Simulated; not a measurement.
# Magnetic state of CeTiGe3 from several starts

Aim: find out whether CeTiGe3 carries moments, and which collinear order costs least.

Program: an electronic-structure code. Level of theory: PBE with U = 6 eV on Ce f; plane-wave spin-polarised DFT, collinear, default PAW files, self-consistent single point. Results are calculated unless marked as measured.

Experimental background.

For CeTiGe3, hexagonal perovskite BaNiO3-type (earlier report, 2 K), “Quantum tricritical point in the temperature-pressure-magnetic field phase diagram of CeTiGe3” (2017, arxiv:1711.02605) quotes earlier work: moment (saturation moment per Ce along c) 1.72 μB [literature value; neutron diffraction gives a lower 1.5 muB/Ce].

Most raw output is cut from this account.

In doubt: a part-filled 4f shell, where there is one, can sit in one of many states, so energies may not be the lowest and differences between runs may mislead.

**1. Set-up**

The structure is hexagonal, space group P6_3/mmc (No. 194). The conventional cell has a = 6.250 Å, b = 6.250 Å, c = 5.885 Å, α = 90.00°, β = 90.00°, γ = 120.00°. Ce has 12 Ge at 3.14 to 3.29 Å nearest. Ti has 6 Ge at 2.60 Å nearest. Ge has 2 Ge at 2.54 Å and 2 Ti at 2.60 Å and 4 Ce at 3.14 to 3.29 Å nearest. Farther neighbours are not listed.

Structure file:

```cif
data_structure
_symmetry_space_group_name_H-M 'P6_3/mmc'
_symmetry_Int_Tables_number 194
_cell_length_a 6.2497
_cell_length_b 6.2497
_cell_length_c 5.8855
_cell_angle_alpha 90.000
_cell_angle_beta 90.000
_cell_angle_gamma 120.000
_cell_volume 199.08
loop_
_atom_site_label
_atom_site_type_symbol
_atom_site_symmetry_multiplicity
_atom_site_Wyckoff_symbol
_atom_site_fract_x
_atom_site_fract_y
_atom_site_fract_z
_atom_site_occupancy
Ce1 Ce 2 c 0.33333 0.66667 0.25000 1
Ti1 Ti 2 a 0.00000 0.00000 0.50000 1
Ge1 Ge 6 h 0.19789 0.39579 0.75000 1
```

**2. Start 1: ferro ++**

The first start has every moment pointing the same way.

input.yaml

```yaml
crystal:
  lattice:
    - [6.2496957815, 0.0, 0.0]
    - [-3.1248478908, 5.4123953127, 0.0]
    - [0.0, 0.0, 5.8854743101]
  atoms:
    - { symbol: Ce, position: [0.33333333, 0.66666667, 0.25], spin: 1.0 }
    - { symbol: Ce, position: [0.66666667, 0.33333333, 0.75], spin: 1.0 }
    - { symbol: Ti, position: [0.0, 0.0, 0.5] }
    - { symbol: Ti, position: [0.0, 0.0, 0.0] }
    - { symbol: Ge, position: [0.19789476, 0.39578952, 0.75] }
    - { symbol: Ge, position: [0.80210524, 0.60421048, 0.25] }
    - { symbol: Ge, position: [0.60421048, 0.80210524, 0.75] }
    - { symbol: Ge, position: [0.39578952, 0.19789476, 0.25] }
    - { symbol: Ge, position: [0.19789476, 0.80210524, 0.75] }
    - { symbol: Ge, position: [0.80210524, 0.19789476, 0.25] }
magnetization:
  spin_polarized: true
kpoints:
  mp_grid: { grid: [6, 6, 6] }
hamiltonian:
  xc: pbe
  hubbard: { sites: [{ species: Ce, l: f, u_eff: 6.0 }] }
scf:
  occupations: { method: fermi_dirac, width: 0.15 }
checkpoint:
  write: ground.run
  compress: false
  write_wavefunctions: false
  write_every: 100000
```

Started as:

```
$ dft run input.yaml --threads 8 --pin off --max-ram 15360MiB --backend cpu --events-out ev --progress --plain --runs-dir out
```

Elapsed: 51 s, on 8 threads of Arm Neoverse V1, shared host; peak memory 1.8 GiB.

Site moment by atom:

```csv
atom,site moment (μB)
Ce1,0.988
Ce2,0.988
Ti3,-0.005
Ti4,-0.005
Ge5,-0.004
Ge6,-0.004
Ge7,-0.004
Ge8,-0.004
Ge9,-0.004
Ge10,-0.004
```

The run ends ferromagnetic, with moments up to 0.988 μB.

**3. Start 2: antiferro +−**

Now an order with opposed moments, at the same cutoff and smearing.

To compare like with like, the orbital state of the lowest run so far is carried over.

input.yaml

```yaml
crystal:
  lattice:
    - [6.2496957815, 0.0, 0.0]
    - [-3.1248478908, 5.4123953127, 0.0]
    - [0.0, 0.0, 5.8854743101]
  atoms:
    - { symbol: Ce, position: [0.33333333, 0.66666667, 0.25], spin: 1.0 }
    - { symbol: Ce, position: [0.66666667, 0.33333333, 0.75], spin: -1.0 }
    - { symbol: Ti, position: [0.0, 0.0, 0.5] }
    - { symbol: Ti, position: [0.0, 0.0, 0.0] }
    - { symbol: Ge, position: [0.19789476, 0.39578952, 0.75] }
    - { symbol: Ge, position: [0.80210524, 0.60421048, 0.25] }
    - { symbol: Ge, position: [0.60421048, 0.80210524, 0.75] }
    - { symbol: Ge, position: [0.39578952, 0.19789476, 0.25] }
    - { symbol: Ge, position: [0.19789476, 0.80210524, 0.75] }
    - { symbol: Ge, position: [0.80210524, 0.19789476, 0.25] }
magnetization:
  spin_polarized: true
kpoints:
  mp_grid: { grid: [6, 6, 6] }
hamiltonian:
  xc: pbe
  hubbard:
    occupation_matrices:
      a0_more:
        matrix:
          - [0.5584, 0.0, 0.0, 0.0, 0.0, 0.4879, 0.0]
          - [0.0, 0.009, 0.0, 0.0002, 0.0, 0.0, 0.0]
          - [0.0, 0.0, 0.009, 0.0, -0.0002, 0.0, 0.0]
          - [0.0, 0.0002, 0.0, 0.0056, 0.0, 0.0, 0.0]
          - [0.0, 0.0, -0.0002, 0.0, 0.0056, 0.0, 0.0]
          - [0.4879, 0.0, 0.0, 0.0, 0.0, 0.4406, 0.0]
          - [0.0, 0.0, 0.0, 0.0, 0.0, 0.0, 0.0064]
      a0_less:
        matrix:
          - [0.0046, 0.0, 0.0, 0.0, 0.0, -0.0006, 0.0]
          - [0.0, 0.0083, 0.0, 0.0001, 0.0, 0.0, 0.0]
          - [0.0, 0.0, 0.0083, 0.0, -0.0001, 0.0, 0.0]
          - [0.0, 0.0001, 0.0, 0.0049, 0.0, 0.0, 0.0]
          - [0.0, 0.0, -0.0001, 0.0, 0.0049, 0.0, 0.0]
          - [-0.0006, 0.0, 0.0, 0.0, 0.0, 0.0078, 0.0]
          - [0.0, 0.0, 0.0, 0.0, 0.0, 0.0, 0.0059]
      a1_more:
        matrix:
          - [0.5584, 0.0, 0.0, 0.0, 0.0, 0.4879, 0.0]
          - [0.0, 0.009, 0.0, 0.0002, 0.0, 0.0, 0.0]
          - [0.0, 0.0, 0.009, 0.0, -0.0002, 0.0, 0.0]
          - [0.0, 0.0002, 0.0, 0.0056, 0.0, 0.0, 0.0]
          - [0.0, 0.0, -0.0002, 0.0, 0.0056, 0.0, 0.0]
          - [0.4879, 0.0, 0.0, 0.0, 0.0, 0.4406, 0.0]
          - [0.0, 0.0, 0.0, 0.0, 0.0, 0.0, 0.0064]
      a1_less:
        matrix:
          - [0.0046, 0.0, 0.0, 0.0, 0.0, -0.0006, 0.0]
          - [0.0, 0.0083, 0.0, 0.0001, 0.0, 0.0, 0.0]
          - [0.0, 0.0, 0.0083, 0.0, -0.0001, 0.0, 0.0]
          - [0.0, 0.0001, 0.0, 0.0049, 0.0, 0.0, 0.0]
          - [0.0, 0.0, -0.0001, 0.0, 0.0049, 0.0, 0.0]
          - [-0.0006, 0.0, 0.0, 0.0, 0.0, 0.0078, 0.0]
          - [0.0, 0.0, 0.0, 0.0, 0.0, 0.0, 0.0059]
    sites:
      - { site: 0, l: f, u_eff: 6.0, starting_ns: [{ spin: up, occupation_matrix: a0_more }, { spin: down, occupation_matrix: a0_less }] }
      - { site: 1, l: f, u_eff: 6.0, starting_ns: [{ spin: up, occupation_matrix: a1_less }, { spin: down, occupation_matrix: a1_more }] }
scf:
  occupations: { method: fermi_dirac, width: 0.15 }
  lower_state_search: "off"
checkpoint:
  write: ground.run
  compress: false
  write_wavefunctions: false
  write_every: 100000
```

Elapsed: 54 s, on 8 threads; peak memory 1.7 GiB.

Site moment by atom:

```csv
atom,site moment (μB)
Ce1,0.989
Ce2,-0.989
Ti3,0.000
Ti4,0.000
Ge5,0.001
Ge6,-0.001
Ge7,0.001
Ge8,-0.001
Ge9,0.001
Ge10,-0.001
```

The run ends antiferromagnetic, with moments up to 0.989 μB.

**4. Order 3, typed as antiferro q=(0,1/2,0) +−−+**

Wavevectors q are in fractions of the reciprocal vectors of the first cell as typed.

The shells start from the occupation matrices of the lowest run so far, in the hope that the orders share one orbital state.

This order needs a doubled cell of 20 atoms.

Edit input.yaml of step 3 so:

```diff
@@ -3,15 +3,25 @@
     - [6.2496957815, 0.0, 0.0]
-    - [-3.1248478908, 5.4123953127, 0.0]
+    - [-6.2496957816, 10.8247906254, 0.0]
     - [0.0, 0.0, 5.8854743101]
   atoms:
-    - { symbol: Ce, position: [0.33333333, 0.66666667, 0.25], spin: 1.0 }
-    - { symbol: Ce, position: [0.66666667, 0.33333333, 0.75], spin: -1.0 }
+    - { symbol: Ce, position: [0.33333333, 0.333333335, 0.25], spin: 1.0 }
+    - { symbol: Ce, position: [0.33333333, 0.833333335, 0.25], spin: -1.0 }
+    - { symbol: Ce, position: [0.66666667, 0.166666665, 0.75], spin: -1.0 }
+    - { symbol: Ce, position: [0.66666667, 0.666666665, 0.75], spin: 1.0 }
     - { symbol: Ti, position: [0.0, 0.0, 0.5] }
+    - { symbol: Ti, position: [0.0, 0.5, 0.5] }
[... 16 atom lines left out ...]
+    - { symbol: Ge, position: [0.19789476, 0.40105262, 0.75] }
+    - { symbol: Ge, position: [0.19789476, 0.90105262, 0.75] }
+    - { symbol: Ge, position: [0.80210524, 0.09894738, 0.25] }
+    - { symbol: Ge, position: [0.80210524, 0.59894738, 0.25] }
 magnetization:
@@ -19,3 +29,3 @@
 kpoints:
-  mp_grid: { grid: [6, 6, 6] }
+  mp_grid: { grid: [6, 3, 6] }
 hamiltonian:
@@ -62,3 +72,5 @@
       - { site: 0, l: f, u_eff: 6.0, starting_ns: [{ spin: up, occupation_matrix: a0_more }, { spin: down, occupation_matrix: a0_less }] }
-      - { site: 1, l: f, u_eff: 6.0, starting_ns: [{ spin: up, occupation_matrix: a1_less }, { spin: down, occupation_matrix: a1_more }] }
+      - { site: 1, l: f, u_eff: 6.0, starting_ns: [{ spin: up, occupation_matrix: a0_less }, { spin: down, occupation_matrix: a0_more }] }
+      - { site: 2, l: f, u_eff: 6.0, starting_ns: [{ spin: up, occupation_matrix: a1_less }, { spin: down, occupation_matrix: a1_more }] }
+      - { site: 3, l: f, u_eff: 6.0, starting_ns: [{ spin: up, occupation_matrix: a1_more }, { spin: down, occupation_matrix: a1_less }] }
 scf:
```

Elapsed: 1.7 min, on 8 threads; peak memory 6 GiB.

Site moment by atom:

```csv
atom,site moment (μB)
Ce1,0.991
Ce2,-0.991
Ce3,-0.991
Ce4,0.991
Ti5,-0.003
Ti6,0.003
Ti7,-0.003
Ti8,0.003
Ge9,0.000
Ge10,0.000
Ge11,0.000
Ge12,0.000
Ge13,-0.001
Ge14,0.001
Ge15,0.001
Ge16,-0.001
Ge17,-0.001
Ge18,0.001
Ge19,0.001
Ge20,-0.001
```

The run ends antiferromagnetic, with moments up to 0.991 μB.

**5. Start 4: antiferro q=(0,1/2,1/2) +−+−**

A self-consistent run from these starting moments shows which magnetic state they lead to.

To compare like with like, the orbital state of the lowest run so far is carried over.

The cell is doubled to 20 atoms to hold this order.

This run holds the same structure in another cell (c 5.885 → 8.585 Å, α 90.0 → 43.3°, β 90.0 → 111.3°).

input.yaml

```yaml
crystal:
  lattice:
    - [6.2496957815, 0.0, 0.0]
    - [-6.2496957816, 10.8247906254, 0.0]
    - [-3.1248478908, 5.4123953127, 5.8854743101]
  atoms:
    - { symbol: Ce, position: [0.33333333, 0.208333335, 0.25], spin: 1.0 }
    - { symbol: Ce, position: [0.33333333, 0.708333335, 0.25], spin: -1.0 }
    - { symbol: Ce, position: [0.66666667, 0.791666665, 0.75], spin: 1.0 }
    - { symbol: Ce, position: [0.66666667, 0.291666665, 0.75], spin: -1.0 }
    - { symbol: Ti, position: [0.0, 0.75, 0.5] }
    - { symbol: Ti, position: [0.0, 0.25, 0.5] }
    - { symbol: Ti, position: [0.0, 0.0, 0.0] }
    - { symbol: Ti, position: [0.0, 0.5, 0.0] }
    - { symbol: Ge, position: [0.19789476, 0.82289476, 0.75] }
    - { symbol: Ge, position: [0.19789476, 0.32289476, 0.75] }
    - { symbol: Ge, position: [0.80210524, 0.17710524, 0.25] }
    - { symbol: Ge, position: [0.80210524, 0.67710524, 0.25] }
    - { symbol: Ge, position: [0.60421048, 0.02605262, 0.75] }
    - { symbol: Ge, position: [0.60421048, 0.52605262, 0.75] }
    - { symbol: Ge, position: [0.39578952, 0.97394738, 0.25] }
    - { symbol: Ge, position: [0.39578952, 0.47394738, 0.25] }
    - { symbol: Ge, position: [0.19789476, 0.02605262, 0.75] }
    - { symbol: Ge, position: [0.19789476, 0.52605262, 0.75] }
    - { symbol: Ge, position: [0.80210524, 0.97394738, 0.25] }
    - { symbol: Ge, position: [0.80210524, 0.47394738, 0.25] }
magnetization:
  spin_polarized: true
kpoints:
  mp_grid: { grid: [6, 3, 6] }
hamiltonian:
  xc: pbe
  hubbard:
    occupation_matrices:
      a0_more:
        matrix:
          - [0.5582, 0.0002, 0.0, -0.0001, 0.0, 0.4879, 0.0]
          - [0.0002, 0.009, 0.0, 0.0003, 0.0, 0.0002, 0.0]
          - [0.0, 0.0, 0.009, 0.0, -0.0002, 0.0, 0.0]
          - [-0.0001, 0.0003, 0.0, 0.0056, 0.0, 0.0, 0.0]
          - [0.0, 0.0, -0.0002, 0.0, 0.0056, 0.0, 0.0]
          - [0.4879, 0.0002, 0.0, 0.0, 0.0, 0.4408, 0.0]
          - [0.0, 0.0, 0.0, 0.0, 0.0, 0.0, 0.0065]
      a0_less:
        matrix:
          - [0.0045, 0.0, 0.0, 0.0, 0.0, -0.0007, 0.0]
          - [0.0, 0.0083, 0.0, 0.0001, 0.0, 0.0, 0.0]
          - [0.0, 0.0, 0.0083, 0.0, -0.0001, 0.0, 0.0]
          - [0.0, 0.0001, 0.0, 0.0049, 0.0, 0.0, 0.0]
          - [0.0, 0.0, -0.0001, 0.0, 0.0049, 0.0, 0.0]
          - [-0.0007, 0.0, 0.0, 0.0, 0.0, 0.0078, 0.0]
          - [0.0, 0.0, 0.0, 0.0, 0.0, 0.0, 0.0059]
      a1_more:
        matrix:
          - [0.5582, 0.0002, 0.0, -0.0001, 0.0, 0.4879, 0.0]
          - [0.0002, 0.009, 0.0, 0.0003, 0.0, 0.0002, 0.0]
          - [0.0, 0.0, 0.009, 0.0, -0.0002, 0.0, 0.0]
          - [-0.0001, 0.0003, 0.0, 0.0056, 0.0, 0.0, 0.0]
          - [0.0, 0.0, -0.0002, 0.0, 0.0056, 0.0, 0.0]
          - [0.4879, 0.0002, 0.0, 0.0, 0.0, 0.4408, 0.0]
          - [0.0, 0.0, 0.0, 0.0, 0.0, 0.0, 0.0065]
      a1_less:
        matrix:
          - [0.0045, 0.0, 0.0, 0.0, 0.0, -0.0007, 0.0]
          - [0.0, 0.0083, 0.0, 0.0001, 0.0, 0.0, 0.0]
          - [0.0, 0.0, 0.0083, 0.0, -0.0001, 0.0, 0.0]
          - [0.0, 0.0001, 0.0, 0.0049, 0.0, 0.0, 0.0]
          - [0.0, 0.0, -0.0001, 0.0, 0.0049, 0.0, 0.0]
          - [-0.0007, 0.0, 0.0, 0.0, 0.0, 0.0078, 0.0]
          - [0.0, 0.0, 0.0, 0.0, 0.0, 0.0, 0.0059]
    sites:
      - { site: 0, l: f, u_eff: 6.0, starting_ns: [{ spin: up, occupation_matrix: a0_more }, { spin: down, occupation_matrix: a0_less }] }
      - { site: 1, l: f, u_eff: 6.0, starting_ns: [{ spin: up, occupation_matrix: a0_less }, { spin: down, occupation_matrix: a0_more }] }
      - { site: 2, l: f, u_eff: 6.0, starting_ns: [{ spin: up, occupation_matrix: a1_more }, { spin: down, occupation_matrix: a1_less }] }
      - { site: 3, l: f, u_eff: 6.0, starting_ns: [{ spin: up, occupation_matrix: a1_less }, { spin: down, occupation_matrix: a1_more }] }
scf:
  occupations: { method: fermi_dirac, width: 0.15 }
  lower_state_search: "off"
checkpoint:
  write: ground.run
  compress: false
  write_wavefunctions: false
  write_every: 100000
```

It took 2.3 min on 8 threads; peak memory 7.4 GiB; 18 min of CPU time.

The run ends antiferromagnetic, with moments up to 0.993 μB, 0.0554 meV an atom below the first run in free energy.

**6. Order 5, typed as antiferro q=(0,1/2,0) +−+−**

The density is converged from the given moments; the state reached depends on that start.

To compare like with like, the orbital state of the lowest run so far is carried over.

This order needs a doubled cell of 20 atoms.

input.yaml

```yaml
crystal:
  lattice:
    - [6.2496957815, 0.0, 0.0]
    - [-6.2496957816, 10.8247906254, 0.0]
    - [0.0, 0.0, 5.8854743101]
  atoms:
    - { symbol: Ce, position: [0.33333333, 0.333333335, 0.25], spin: 1.0 }
    - { symbol: Ce, position: [0.33333333, 0.833333335, 0.25], spin: -1.0 }
    - { symbol: Ce, position: [0.66666667, 0.166666665, 0.75], spin: 1.0 }
    - { symbol: Ce, position: [0.66666667, 0.666666665, 0.75], spin: -1.0 }
    - { symbol: Ti, position: [0.0, 0.0, 0.5] }
    - { symbol: Ti, position: [0.0, 0.5, 0.5] }
    - { symbol: Ti, position: [0.0, 0.0, 0.0] }
    - { symbol: Ti, position: [0.0, 0.5, 0.0] }
    - { symbol: Ge, position: [0.19789476, 0.19789476, 0.75] }
    - { symbol: Ge, position: [0.19789476, 0.69789476, 0.75] }
    - { symbol: Ge, position: [0.80210524, 0.30210524, 0.25] }
    - { symbol: Ge, position: [0.80210524, 0.80210524, 0.25] }
    - { symbol: Ge, position: [0.60421048, 0.40105262, 0.75] }
    - { symbol: Ge, position: [0.60421048, 0.90105262, 0.75] }
    - { symbol: Ge, position: [0.39578952, 0.09894738, 0.25] }
    - { symbol: Ge, position: [0.39578952, 0.59894738, 0.25] }
    - { symbol: Ge, position: [0.19789476, 0.40105262, 0.75] }
    - { symbol: Ge, position: [0.19789476, 0.90105262, 0.75] }
    - { symbol: Ge, position: [0.80210524, 0.09894738, 0.25] }
    - { symbol: Ge, position: [0.80210524, 0.59894738, 0.25] }
magnetization:
  spin_polarized: true
kpoints:
  mp_grid: { grid: [6, 3, 6] }
hamiltonian:
  xc: pbe
  hubbard:
    occupation_matrices:
      a0_more:
        matrix:
          - [0.5584, 0.0003, 0.0005, -0.0001, 0.0, 0.4879, 0.0001]
          - [0.0003, 0.009, 0.0, 0.0002, 0.0, 0.0003, 0.0]
          - [0.0005, 0.0, 0.009, 0.0, -0.0002, 0.0005, 0.0]
          - [-0.0001, 0.0002, 0.0, 0.0056, 0.0, -0.0001, 0.0]
          - [0.0, 0.0, -0.0002, 0.0, 0.0056, 0.0, 0.0]
          - [0.4879, 0.0003, 0.0005, -0.0001, 0.0, 0.4405, 0.0001]
          - [0.0001, 0.0, 0.0, 0.0, 0.0, 0.0001, 0.0064]
      a0_less:
        matrix:
          - [0.0046, 0.0, 0.0, 0.0, 0.0, -0.0007, 0.0]
          - [0.0, 0.0083, 0.0, 0.0001, 0.0, 0.0, 0.0]
          - [0.0, 0.0, 0.0083, 0.0, -0.0001, 0.0, 0.0]
          - [0.0, 0.0001, 0.0, 0.0049, 0.0, 0.0, 0.0]
          - [0.0, 0.0, -0.0001, 0.0, 0.0049, 0.0, 0.0]
          - [-0.0007, 0.0, 0.0, 0.0, 0.0, 0.0078, 0.0]
          - [0.0, 0.0, 0.0, 0.0, 0.0, 0.0, 0.0059]
      a1_more:
        matrix:
          - [0.5584, 0.0003, 0.0005, -0.0001, 0.0, 0.4879, 0.0001]
          - [0.0003, 0.009, 0.0, 0.0002, 0.0, 0.0003, 0.0]
          - [0.0005, 0.0, 0.009, 0.0, -0.0002, 0.0005, 0.0]
          - [-0.0001, 0.0002, 0.0, 0.0056, 0.0, -0.0001, 0.0]
          - [0.0, 0.0, -0.0002, 0.0, 0.0056, 0.0, 0.0]
          - [0.4879, 0.0003, 0.0005, -0.0001, 0.0, 0.4405, 0.0001]
          - [0.0001, 0.0, 0.0, 0.0, 0.0, 0.0001, 0.0064]
      a1_less:
        matrix:
          - [0.0046, 0.0, 0.0, 0.0, 0.0, -0.0007, 0.0]
          - [0.0, 0.0083, 0.0, 0.0001, 0.0, 0.0, 0.0]
          - [0.0, 0.0, 0.0083, 0.0, -0.0001, 0.0, 0.0]
          - [0.0, 0.0001, 0.0, 0.0049, 0.0, 0.0, 0.0]
          - [0.0, 0.0, -0.0001, 0.0, 0.0049, 0.0, 0.0]
          - [-0.0007, 0.0, 0.0, 0.0, 0.0, 0.0078, 0.0]
          - [0.0, 0.0, 0.0, 0.0, 0.0, 0.0, 0.0059]
    sites:
      - { site: 0, l: f, u_eff: 6.0, starting_ns: [{ spin: up, occupation_matrix: a0_more }, { spin: down, occupation_matrix: a0_less }] }
      - { site: 1, l: f, u_eff: 6.0, starting_ns: [{ spin: up, occupation_matrix: a0_less }, { spin: down, occupation_matrix: a0_more }] }
      - { site: 2, l: f, u_eff: 6.0, starting_ns: [{ spin: up, occupation_matrix: a1_more }, { spin: down, occupation_matrix: a1_less }] }
      - { site: 3, l: f, u_eff: 6.0, starting_ns: [{ spin: up, occupation_matrix: a1_less }, { spin: down, occupation_matrix: a1_more }] }
scf:
  occupations: { method: fermi_dirac, width: 0.15 }
  lower_state_search: "off"
checkpoint:
  write: ground.run
  compress: false
  write_wavefunctions: false
  write_every: 100000
```

Elapsed: 2.5 min, on 8 threads; peak memory 7.4 GiB.

The run ends antiferromagnetic, with moments up to 0.991 μB.

**7. Run 6 (antiferro q=(0,1/2,0) +−−+)**

An open shell under U can end in several orbital states, so this order is run again from the occupation matrices of the lowest run so far.

Edit input.yaml of step 6 so:

```diff
@@ -8,4 +8,4 @@
     - { symbol: Ce, position: [0.33333333, 0.833333335, 0.25], spin: -1.0 }
-    - { symbol: Ce, position: [0.66666667, 0.166666665, 0.75], spin: 1.0 }
-    - { symbol: Ce, position: [0.66666667, 0.666666665, 0.75], spin: -1.0 }
+    - { symbol: Ce, position: [0.66666667, 0.166666665, 0.75], spin: -1.0 }
+    - { symbol: Ce, position: [0.66666667, 0.666666665, 0.75], spin: 1.0 }
     - { symbol: Ti, position: [0.0, 0.0, 0.5] }
@@ -73,4 +73,4 @@
       - { site: 1, l: f, u_eff: 6.0, starting_ns: [{ spin: up, occupation_matrix: a0_less }, { spin: down, occupation_matrix: a0_more }] }
-      - { site: 2, l: f, u_eff: 6.0, starting_ns: [{ spin: up, occupation_matrix: a1_more }, { spin: down, occupation_matrix: a1_less }] }
-      - { site: 3, l: f, u_eff: 6.0, starting_ns: [{ spin: up, occupation_matrix: a1_less }, { spin: down, occupation_matrix: a1_more }] }
+      - { site: 2, l: f, u_eff: 6.0, starting_ns: [{ spin: up, occupation_matrix: a1_less }, { spin: down, occupation_matrix: a1_more }] }
+      - { site: 3, l: f, u_eff: 6.0, starting_ns: [{ spin: up, occupation_matrix: a1_more }, { spin: down, occupation_matrix: a1_less }] }
 scf:
```

It took 2.4 min on 8 threads; peak memory 7.3 GiB.

The run ends antiferromagnetic, with moments up to 0.991 μB.

It ends on the same state as the earlier run of this order.

(Part 1 of 2 ends here.)

[Logs and program files are shortened in this print: banners, set-up blocks, solver, clock and traceback lines can be left out without a mark of their own.]

[Logs are printed without paths, hosts, clocks, repeated set-up lines and the standing remarks that a program may print on its own settings, such as how far it seeks lower states.]

[Hosts, paths, dates, database ids (printed as entryN), source tags and the programs' standing remarks are cut or masked in the printed files.]

[Where a cell is said to come from a database of computed structures, the database is the Materials Project.]
